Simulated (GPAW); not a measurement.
# Quasiparticle gap of BiTeI (P3m1) in GPAW

Wanted: ground state, empty states, screening and self-energy for BiTeI (P3m1).

Program: GPAW 26.7.0. Level of theory: LDA and many-body steps on it, plane waves. Results are calculated unless marked as measured.

**The experiments to reproduce.**

- Gap 0.38 eV: onset of interband transitions in optical conductivity (n-type crystal, Fermi level in conduction band); infrared reflectance, Kramers-Kronig; bulk crystal (single crystal, n-type about 5e19 cm-3) (“Temperature dependent infrared spectroscopy of the Rashba spin-splitting semiconductor BiTeI”, 2012, arxiv:1209.1656).

### Step 1. Starting point

It takes space group P3m1 (No. 156, trigonal). The conventional cell has a = 4.339 Å, b = 4.339 Å, c = 6.854 Å, α = 90.00°, β = 90.00°, γ = 120.00°. Nearest to Bi lie 3 Te at 2.98 Å and 3 I at 3.20 Å. Nearest to Te lie 3 Bi at 2.98 Å. Nearest to I lie 3 Bi at 3.20 Å. Farther neighbours and most contacts between anions are not listed.

The lattice is a measured one from papers, the positions are the Materials Project's; both are kept fixed. Spin-orbit coupling is left out unless a step names it.

### Step 2. Ground state

This step: GPAW 26.7.0; DFT, LDA, plane waves, PAW.

The ground-state density comes first.

Contents of run.py:

```python
import json
import numpy as np
from gpaw.mpi import world
from ase import Atoms
from gpaw import GPAW, PW, FermiDirac

atoms = Atoms(['Bi', 'Te', 'I'],
    cell=[[4.3391000984, -0.0000000228, 0.0000000000],
      [-2.1695500294, 3.7577709262, 0.0000000000],
      [0.0000000000, 0.0000000000, 6.8540000000]],
    scaled_positions=[[0.0000000000, 0.0000000000, 0.9213350900],
      [0.6666666667, 0.3333333333, 0.6868790400],
      [0.3333333333, 0.6666666667, 0.2110858600]],
    pbc=(True, True, True))
calc = GPAW(mode=PW(450),
    xc='LDA',
    kpts={'size': (6, 6, 4), 'gamma': True},
    occupations=FermiDirac(0.001),
    nbands=-7,
    convergence={'density': 1e-6, 'bands': -3},
    maxiter=100,
    txt='gs.txt')
atoms.calc = calc
res = {'energy': atoms.get_potential_energy()}
kpts = calc.get_ibz_k_points()
res['kpts'] = kpts
res['eigenvalues'] = [calc.get_eigenvalues(kpt=k) for k in range(len(kpts))]
res['n_electrons'] = calc.get_number_of_electrons()
calc.write('gs.gpw')

if world.rank == 0:
    with open('result.json', 'w') as f:
        json.dump(res, f, default=lambda x: x.tolist())
```

Started as:

```bash
$ mpirun -n 8 gpaw python run.py
```

Numbers of over 12 decimals in the logs are rounded to 6 here.

What it wrote:

```text
__  _  _
 | _ |_)|_||  |
 |__||  | ||/\| - 26.7.0

Input parameters:
  mode=PW(ecut=450.000000),
  convergence={'density': 1e-06, 'bands': -3},
  kpts=MonkhorstPack(size=(6, 6, 4), gamma=True),
  maxiter=100,
  nbands=-7,
  occupations=Occupations(name='fermi-dirac', width=0.001, fixmagmom=False),
  xc=XC(name='LDA')
  [... matrices ...]
Diagonalizing LCAO Hamiltonian
Converting LCAO to pw mode

       Bi
             Te

         I

Atoms  # Å, Bohr magnetons
|   | symbol |        x |        y |        z |    initial magnetic moments |
| 0 |     Bi | 0.000000 | 0.000000 | 6.314831 | ( 0.0000,  0.0000,  0.0000) |
| 1 |     Te | 2.169550 | 1.252590 | 4.707869 | ( 0.0000,  0.0000,  0.0000) |
| 2 |      I | 0.000000 | 2.505181 | 1.446782 | ( 0.0000,  0.0000,  0.0000) |

Unit cell  # Å
| periodic |         x |         y |        z |  lengths |     angles |
|      yes |  4.339100 | -0.000000 | 0.000000 | 4.339100 |  90.000000 |
|      yes | -2.169550 |  3.757771 | 0.000000 | 4.339100 |  90.000000 |
|      yes |  0.000000 |  0.000000 | 6.854000 | 6.854000 | 120.000000 |

Number of symmetries: 6
Symmetry operations  # r_c * U_cc + t_c -> r_c
|   | kind |            matrix            |
| 0 |  σ   |  1, 1, 0,  0,-1, 0,  0, 0, 1 |
| 1 |  E   |  1, 0, 0,  0, 1, 0,  0, 0, 1 |
| 2 |  C3  |  0, 1, 0, -1,-1, 0,  0, 0, 1 |
| 3 |  σ   |  0,-1, 0, -1, 0, 0,  0, 0, 1 |
| 4 |  σ   | -1, 0, 0,  1, 1, 0,  0, 0, 1 |
| 5 |  C3  | -1,-1, 0,  1, 0, 0,  0, 0, 1 |

BZ-sampling:
  Number of BZ points: 144
  Number of IBZ points: 24

  Monkhorst-Pack size: [6, 6, 4]
  Monkhorst-Pack shift: [0.083333, 0.083333, 0.125]

K-points  # in reciprocal-cell coordinates
|     |                                coordinates |     weight |
|   0 | (  0.00000000,   0.00000000,   0.00000000) | 0.00694444 |
|   1 | (  0.00000000,   0.00000000,   0.25000000) | 0.01388889 |
|   2 | (  0.00000000,   0.00000000,   0.50000000) | 0.00694444 |
|   3 | (  0.16666667,   0.00000000,  -0.25000000) | 0.04166667 |
|   4 | (  0.16666667,   0.00000000,   0.00000000) | 0.04166667 |
|   5 | (  0.16666667,   0.00000000,   0.25000000) | 0.04166667 |
|   6 | (  0.16666667,   0.00000000,   0.50000000) | 0.04166667 |
|   7 | (  0.33333333,  -0.16666667,   0.00000000) | 0.04166667 |
|   8 | (  0.33333333,  -0.16666667,   0.25000000) | 0.08333333 |
|   9 | (  0.33333333,  -0.16666667,   0.50000000) | 0.04166667 |
| ... |                                            |            |
|  23 | (  0.50000000,   0.50000000,   0.50000000) | 0.02083333 |

Plane wave coefficients: 2442
Cutoff: 450.000000 eV

Spin-components: 1 (collinear spins)
Bands:           21
Projectors:      16
Spin-degeneracy: 2
Datatype:        complex128

  Storage: CPU
  Wave functions: 19_587_456 bytes (2_448_432 per core)
  Projectors: 26_116_608 bytes (3_264_576 per core)
  [... matrices ...]
Parallelization:
  kpt:    8
  domain: 1
  band:   1

Density:
  Valence electrons: 28.0
  Components: 1
  Grid points: [24 24 35]
  Charge: 0.0  # |e|

Potential:
  Grid points: [24 24 35]

species:
  Bi:
    name:    Bismuth
    Z:       83.0
    valence: 15
    core:    68
    charge:  0.0  # [|e|]
    compensation charges:
      type: gauss
      rc: 0.38  # [Å]
      lmax: 2
    cutoffs:
      filter: 2.23  # [Å]
      core: 2.33  # [Å]
    projectors
    | kind |    occ | energy [eV] | rcut [Å] |
    |   6s |  2.000 |     -14.665 |    1.286 |
    |   6p |  3.000 |      -4.777 |    1.275 |
    |   5d | 10.000 |     -27.225 |    1.349 |
    |    s |        |      12.546 |    1.286 |
    |    p |        |      22.434 |    1.275 |
    |    d |        |      -0.013 |    1.349 |

    Using partial waves for Bi as LCAO basis

  Te:
    name:    Tellurium
    Z:       52.0
    valence: 6
    core:    46
    charge:  0.0  # [|e|]
    compensation charges:
      type: gauss
      rc: 0.36  # [Å]
      lmax: 2
    cutoffs:
      filter: 2.09  # [Å]
      core: 3.17  # [Å]
    projectors
    | kind |    occ | energy [eV] | rcut [Å] |
    |   5s |  2.000 |     -15.337 |    1.180 |
    |   5p |  4.000 |      -6.113 |    1.196 |
    |    s |        |      11.875 |    1.180 |
    |    p |        |      21.098 |    1.196 |
    |    d |        |       0.000 |    1.238 |

    Using partial waves for Te as LCAO basis

  I:
    name:    Iodine
    Z:       53.0
    valence: 7
    core:    46
    charge:  0.0  # [|e|]
    compensation charges:
      type: gauss
      rc: 0.37  # [Å]
      lmax: 2
    cutoffs:
      filter: 2.06  # [Å]
      core: 2.90  # [Å]
    projectors
    | kind |    occ | energy [eV] | rcut [Å] |
    |   5s |  2.000 |     -17.626 |    1.164 |
    |   5p |  5.000 |      -7.241 |    1.164 |
    |    s |        |       9.585 |    1.164 |
    |    p |        |      19.970 |    1.164 |
    |    d |        |       0.000 |    1.164 |

    Using partial waves for I as LCAO basis

Reference energy: -962559.329047  # eV

eigensolver:
  PPCG
  Converge bands: -3
  niter=2

density mixing:
  MSR1-Mixer
  Pratt-step length: 0.05
  Maximum mixing coefficient: 0.75
  Old densities: 10
  SVD Regularization: 0.005
  Good broyden scale: 1.0
  Trust region scale: 1.0
  Backstep threshold: 4.0
  History deletion threshold: 6.0
  Fourier metric: weight=20.0, sigma=0.015

occupation numbers:
  Fermi-Dirac:
    width: 0.0010  # eV

poisson solver:
  ecut: 3600.000000  # eV

xc functional:
  name: None

Initialization done in: 0.707 s

convergence criteria:
- Maximum integral of absolute [dens]ity change: 1e-06 electrons / valence electron
- Maximum [total energy] change in last 3 cyles: 0.0005 eV / valence electron
- Maximum integral of absolute [eigenst]ate change: 4e-08 eV^2 / valence electron
maximum number of iterations: 100

SCF iterations
|iter     |     time |      energy | eigst |  dens |
|iter:   1|  |  -12.380859 | +1.01 |       |
|iter:   2|  |  -12.336934 | -0.65 | -1.35 |
|iter:   3|  |  -12.214485 | -1.99 | -1.40 |
|iter:   4|  |  -12.210990 | -2.93 | -1.85 |
|iter:   5|  |  -12.210086c| -3.45 | -2.22 |
|iter:   6|  |  -12.209305c| -4.17 | -2.48 |
|iter:   7|  |  -12.209334c| -5.39 | -3.27 |
|iter:   8|  |  -12.209354c| -5.82 | -3.69 |
|iter:   9|  |  -12.209355c| -6.82 | -4.42 |
|iter:  10|  |  -12.209355c| -7.78c| -4.88 |
|iter:  11|  |  -12.209355c| -8.21c| -5.38 |
|iter:  12|  |  -12.209355c| -8.61c| -5.99 |
|iter:  13|  |  -12.209355c| -9.28c| -6.65c|

Converged in 13 steps
SCF loop duration: 3.238 s (0.249 s/step)
Energy contributions relative to reference atoms: (reference = -962559.329047)
  [... matrices ...]
Energy contributions:
  Kinetic:          34.256355
  Coulomb:         -32.640992
  Zero:             -1.279145
  External:          0.000000
  Xc:              -12.545573
  Entropy:          -0.000000
  Spinorbit:         0.000000
  ----------------------------
  Free energy:     -12.209355
  Extrapolated:    -12.209355

dipole moment: (-8.537097, -14.724058, 12.101939)  # |e|*Ang

Fermi level: 4.768
Eigenvalues  # (at kpt = [0.000, 0.000, 0.000])
| band index |      eig [eV] | occ [0-2] |
|          0 |       -18.761 |     2.000 |
|        ... |               |           |
|          6 |        -7.596 |     2.000 |
|          7 |        -4.307 |     2.000 |
|          8 |         2.048 |     2.000 |
|          9 |         2.487 |     2.000 |
|         10 |         2.487 |     2.000 |
|         11 |         3.075 |     2.000 |
|         12 |         3.075 |     2.000 |
|         13 |         3.366 |     2.000 |
|         14 |         5.331 |     0.000 |
|         15 |         6.124 |     0.000 |
|         16 |         6.124 |     0.000 |
|         17 |         9.896 |     0.000 |
|         18 |        10.367 |     0.000 |
|         19 |        11.226 |     0.000 |
|         20 |        11.226 |     0.000 |

Gap: 1.111 eV
Transition (v -> c):
  (s=0, k=5, n=13, [0.17, 0.00, 0.25]) -> (s=0, k=2, n=14, [0.00, 0.00, 0.50])
Direct/indirect transitions are different
Direct gap: 1.197 eV
Transition at: (s=0, k=2, n=13, [0.00, 0.00, 0.50])
# Writing to gs.gpw (mode='')
  [... matrices ...]
```

Wall time 5.5 s (8 MPI ranks of Arm Neoverse V2, shared host); peak memory 1.4 GiB; 43 s of CPU time.

This step gave:

```yaml
total_energy: -12.21 eV
gap: 1.111 eV
k_of_the_valence_top: 0.1667, 0, 0.25
k_of_the_conduction_bottom: 0, 0, 0.5
least_direct_gap: 1.197 eV
```

The gap is indirect, with the least direct gap 0.09 eV higher.

### Step 3. Bands along the symmetry lines

Levels along a band path, at the cheap level, show where the edges lie and whether the meshes to come will hold them.

Contents of run.py:

```python
import json
import numpy as np
from gpaw.mpi import world
from gpaw import GPAW

path = [[0.000000, 0.000000, 0.000000],
    [0.062500, 0.000000, 0.000000],
    [0.125000, 0.000000, 0.000000],
    [0.187500, 0.000000, 0.000000],
    [0.250000, 0.000000, 0.000000],
    [0.312500, 0.000000, 0.000000],
    [0.375000, 0.000000, 0.000000],
    [0.437500, 0.000000, 0.000000],
    [0.500000, 0.000000, 0.000000],
    [0.479167, 0.041667, 0.000000],
    [0.458333, 0.083333, 0.000000],
    [0.437500, 0.125000, 0.000000],
    [0.416667, 0.166667, 0.000000],
    [0.395833, 0.208333, 0.000000],
    [0.375000, 0.250000, 0.000000],
    [0.354167, 0.291667, 0.000000],
    [0.333333, 0.333333, 0.000000],
    [0.291667, 0.291667, 0.000000],
    [0.250000, 0.250000, 0.000000],
    [0.208333, 0.208333, 0.000000],
    [0.166667, 0.166667, 0.000000],
    [0.125000, 0.125000, 0.000000],
    [0.083333, 0.083333, 0.000000],
    [0.041667, 0.041667, 0.000000],
    [0.000000, 0.000000, 0.000000],
    [0.000000, 0.000000, 0.062500],
    [0.000000, 0.000000, 0.125000],
    [0.000000, 0.000000, 0.187500],
    [0.000000, 0.000000, 0.250000],
    [0.000000, 0.000000, 0.312500],
    [0.000000, 0.000000, 0.375000],
    [0.000000, 0.000000, 0.437500],
    [0.000000, 0.000000, 0.500000],
    [0.062500, 0.000000, 0.500000],
    [0.125000, 0.000000, 0.500000],
    [0.187500, 0.000000, 0.500000],
    [0.250000, 0.000000, 0.500000],
    [0.312500, 0.000000, 0.500000],
    [0.375000, 0.000000, 0.500000],
    [0.437500, 0.000000, 0.500000],
    [0.500000, 0.000000, 0.500000],
    [0.479167, 0.041667, 0.500000],
    [0.458333, 0.083333, 0.500000],
    [0.437500, 0.125000, 0.500000],
    [0.416667, 0.166667, 0.500000],
    [0.395833, 0.208333, 0.500000],
    [0.375000, 0.250000, 0.500000],
    [0.354167, 0.291667, 0.500000],
    [0.333333, 0.333333, 0.500000],
    [0.291667, 0.291667, 0.500000],
    [0.250000, 0.250000, 0.500000],
    [0.208333, 0.208333, 0.500000],
    [0.166667, 0.166667, 0.500000],
    [0.125000, 0.125000, 0.500000],
    [0.083333, 0.083333, 0.500000],
    [0.041667, 0.041667, 0.500000],
    [0.000000, 0.000000, 0.500000],
    [0.500000, 0.000000, 0.500000],
    [0.500000, 0.000000, 0.437500],
    [0.500000, 0.000000, 0.375000],
    [0.500000, 0.000000, 0.312500],
    [0.500000, 0.000000, 0.250000],
    [0.500000, 0.000000, 0.187500],
    [0.500000, 0.000000, 0.125000],
    [0.500000, 0.000000, 0.062500],
    [0.500000, 0.000000, 0.000000],
    [0.333333, 0.333333, 0.500000],
    [0.333333, 0.333333, 0.437500],
    [0.333333, 0.333333, 0.375000],
    [0.333333, 0.333333, 0.312500],
    [0.333333, 0.333333, 0.250000],
    [0.333333, 0.333333, 0.187500],
    [0.333333, 0.333333, 0.125000],
    [0.333333, 0.333333, 0.062500],
    [0.333333, 0.333333, 0.000000]]
calc = GPAW('gs.gpw').fixed_density(kpts=path,
    symmetry='off',
    nbands=24,
    convergence={'bands': 20},
    txt='bands.txt')
res = {}
kpts = calc.get_ibz_k_points()
res['kpts'] = kpts
res['eigenvalues'] = [calc.get_eigenvalues(kpt=k) for k in range(len(kpts))]
res['n_electrons'] = calc.get_number_of_electrons()

if world.rank == 0:
    with open('result.json', 'w') as f:
        json.dump(res, f, default=lambda x: x.tolist())
```

Started as:

```bash
$ mpirun -n 8 gpaw python run.py
```

What it wrote:

```text
Diagonalizing LCAO Hamiltonian
Converting LCAO to pw mode
convergence criteria:
- Maximum integral of absolute [eigenst]ate change: 4e-08 eV^2 / valence electron
maximum number of iterations: 100

SCF iterations
|iter     |     time |      energy | eigst |  dens |
|iter:   1|  |             | +1.63 |       |
|iter:   2|  |             | -0.10 |       |
|iter:   3|  |             | -1.76 |       |
[...]
|iter:   7|  |             | -6.53 |       |
|iter:   8|  |             | -7.38 |       |
|iter:   9|  |             | -8.09c|       |
SCF steps: 9
  __  _  _
 | _ |_)|_||  |
 |__||  | ||/\| - 26.7.0

Input parameters:
  mode=PW(ecut=450.000000),
  convergence={'bands': 20},
  gpts=array([24, 24, 35]),
  kpts=KPoints(kpts=array([[0.      , 0.      , 0.      ],
         [0.0625  , 0.      , 0.      ],
         [0.125   , 0.      , 0.      ],
         [0.1875  , 0.      , 0.      ],
[...]
[0.479167, 0.041667, 0.      ],
         [0.458333, 0.083333, 0.      ],
[...]
[0.416667, 0.166667, 0.      ],
[...]
[0.5     , 0.      , 0.0625  ],
         [0.5     , 0.      , 0.      ],
[...]
[0.333333, 0.333333, 0.125   ],
         [0.333333, 0.333333, 0.0625  ],
         [0.333333, 0.333333, 0.      ]])),
  maxiter=100,
  nbands=24,
  occupations=Occupations(name='fermi-dirac', width=0.001, fixmagmom=False),
  parallel={},
  symmetry=Symmetry(point_group=False, time_reversal=False),
  xc=XC(name='LDA')
  [... matrices ...]
timing:  # [seconds]
  Total: 0.025  # ━━━━━━━━━━━━━━━━━━━━━━━━━━━━━━━━━━━━━━━━━━━━━━━━━━━━━━━━━━━
```

The job ended after 9.1 s (8 MPI ranks; peak memory 1.5 GiB).

Numbers from this step:

```yaml
gap: 1.081 eV
k_of_the_valence_top: 0.0417, 0.0417, 0.5
k_of_the_conduction_bottom: 0, 0, 0.5
least_direct_gap: 1.197 eV
```

The gap is 1.081 eV, −0.030 eV from the run before at this level.

Electronic bands along the path, in eV, zero at the top of the highest filled band:

| point | band 11 | band 12 | band 13 | band 14 | band 15 | band 16 | band 17 | band 18 |
| --- | --- | --- | --- | --- | --- | --- | --- | --- |
| Γ | -1.48 | -0.89 | -0.89 | -0.60 | 1.36 | 2.15 | 2.15 | 5.93 |
| halfway | -2.38 | -0.95 | -0.76 | -0.30 | 1.73 | 2.67 | 3.04 | 5.03 |
| M | -2.91 | -2.10 | -0.89 | -0.53 | 1.69 | 2.87 | 4.23 | 4.40 |
| halfway | -3.01 | -1.94 | -1.67 | -0.70 | 2.74 | 3.22 | 4.28 | 4.92 |
| K | -3.24 | -2.07 | -1.86 | -1.11 | 3.70 | 4.00 | 4.04 | 5.85 |
| halfway | -2.01 | -1.62 | -0.79 | -0.38 | 2.42 | 2.77 | 2.97 | 5.36 |
| Γ | -1.48 | -0.89 | -0.89 | -0.60 | 1.36 | 2.15 | 2.15 | 5.93 |
| halfway | -1.52 | -0.81 | -0.81 | -0.34 | 1.23 | 2.03 | 2.03 | 5.95 |
| A | -1.55 | -0.73 | -0.73 | -0.12 | 1.08 | 1.91 | 1.91 | 5.72 |
| halfway | -2.25 | -1.68 | -1.04 | -0.66 | 2.26 | 2.90 | 3.38 | 5.17 |
| L | -2.58 | -1.63 | -1.28 | -1.00 | 2.48 | 2.64 | 3.49 | 4.88 |
| halfway | -2.96 | -1.19 | -0.90 | -0.75 | 2.61 | 2.84 | 3.07 | 5.45 |
| H | -3.70 | -1.03 | -0.75 | -0.32 | 2.32 | 2.76 | 3.23 | 6.54 |
| halfway | -2.34 | -1.51 | -1.35 | -0.19 | 2.09 | 3.23 | 3.39 | 5.22 |
| A | -1.55 | -0.73 | -0.73 | -0.12 | 1.08 | 1.91 | 1.91 | 5.72 |
| jump to L | -2.58 | -1.63 | -1.28 | -1.00 | 2.48 | 2.64 | 3.49 | 4.88 |
| halfway | -2.83 | -1.58 | -1.08 | -1.03 | 2.10 | 3.18 | 3.45 | 4.63 |
| M | -2.91 | -2.10 | -0.89 | -0.53 | 1.69 | 2.87 | 4.23 | 4.40 |
| jump to H | -3.70 | -1.03 | -0.75 | -0.32 | 2.32 | 2.76 | 3.23 | 6.54 |
| halfway | -3.54 | -1.56 | -1.29 | -0.72 | 3.01 | 3.39 | 3.65 | 6.11 |
| K | -3.24 | -2.07 | -1.86 | -1.11 | 3.70 | 4.00 | 4.04 | 5.85 |

### Step 4. Empty states on the mesh, 3×3×4 mesh, 727 bands

The sums over transitions need many empty states on a uniform mesh; this step solves for them.

Contents of run.py:

```python
import json
import numpy as np
from gpaw.mpi import world
from gpaw import GPAW

calc = GPAW('gs.gpw').fixed_density(kpts={'size': (3, 3, 4), 'gamma': True},
    parallel={'domain': 1, 'band': 1},
    txt='nscf.txt')
calc.diagonalize_full_hamiltonian(nbands=727)
calc.write('full.gpw', mode='all')
res = {}
kpts = calc.get_ibz_k_points()
res['kpts'] = kpts
res['eigenvalues'] = [calc.get_eigenvalues(kpt=k) for k in range(len(kpts))]
res['n_electrons'] = calc.get_number_of_electrons()

if world.rank == 0:
    with open('result.json', 'w') as f:
        json.dump(res, f, default=lambda x: x.tolist())
```

Started as:

```bash
$ mpirun -n 8 gpaw python run.py
```

What it wrote:

```text
Diagonalizing LCAO Hamiltonian
Converting LCAO to pw mode
convergence criteria:
- Maximum integral of absolute [eigenst]ate change: 4e-08 eV^2 / valence electron
maximum number of iterations: 100

SCF iterations
|iter     |     time |      energy | eigst |  dens |
|iter:   1|  |             | +1.02 |       |
|iter:   2|  |             | -0.67 |       |
|iter:   3|  |             | -2.27 |       |
[...]
|iter:   7|  |             | -5.76 |       |
|iter:   8|  |             | -6.62 |       |
|iter:   9|  |             | -7.64c|       |
SCF steps: 9
  __  _  _
 | _ |_)|_||  |
 |__||  | ||/\| - 26.7.0

Input parameters:
  mode=PW(ecut=450.000000),
  convergence={'density': 1e-06, 'bands': -3},
  gpts=array([24, 24, 35]),
  kpts=MonkhorstPack(size=(3, 3, 4), gamma=True),
  maxiter=100,
  nbands=21,
  occupations=Occupations(name='fermi-dirac', width=0.001, fixmagmom=False),
  parallel={'domain': 1, 'band': 1},
  xc=XC(name='LDA')
Matrix size: 2429x2429
# Writing to full.gpw (mode='all')
  [... matrices ...]

timing:  # [seconds]
  Total: 27.823  # ━━━━━━━━━━━━━━━━━━━━━━━━━━━━━━━━━━━━━━━━━━━━━━━━━━━━━━━━━━
```

Run time: 31 s. Hardware: 8 MPI ranks; peak memory 4.5 GiB; 4.2 min of CPU time.

This step gave:

```yaml
gap: 1.197 eV
k_of_the_valence_top: 0, 0, 0.5
k_of_the_conduction_bottom: 0, 0, 0.5
least_direct_gap: 1.197 eV
k_points_computed: 10
lowest_point_of_the_top_converged_band_above_the_valence_top: 187.9096 eV
```

On this mesh the gap is 1.197 eV. The earlier step found 1.111 eV, so this mesh misses an edge.

(Continued in part 2 of 2.)

[Paths, hosts, dates, memory and timing lines, banners, echoed tables and standing remarks are left out of the program output.]

[Logs are printed without paths, hosts, clocks, repeated set-up lines and the standing remarks that a program may print on its own settings, such as how far it seeks lower states.]

[Runs of the session that timed out or met a known fault of the program may be left out.]

[Hosts, paths, dates, database ids (printed as entryN), source tags and the programs' standing remarks are cut or masked in the printed files.]
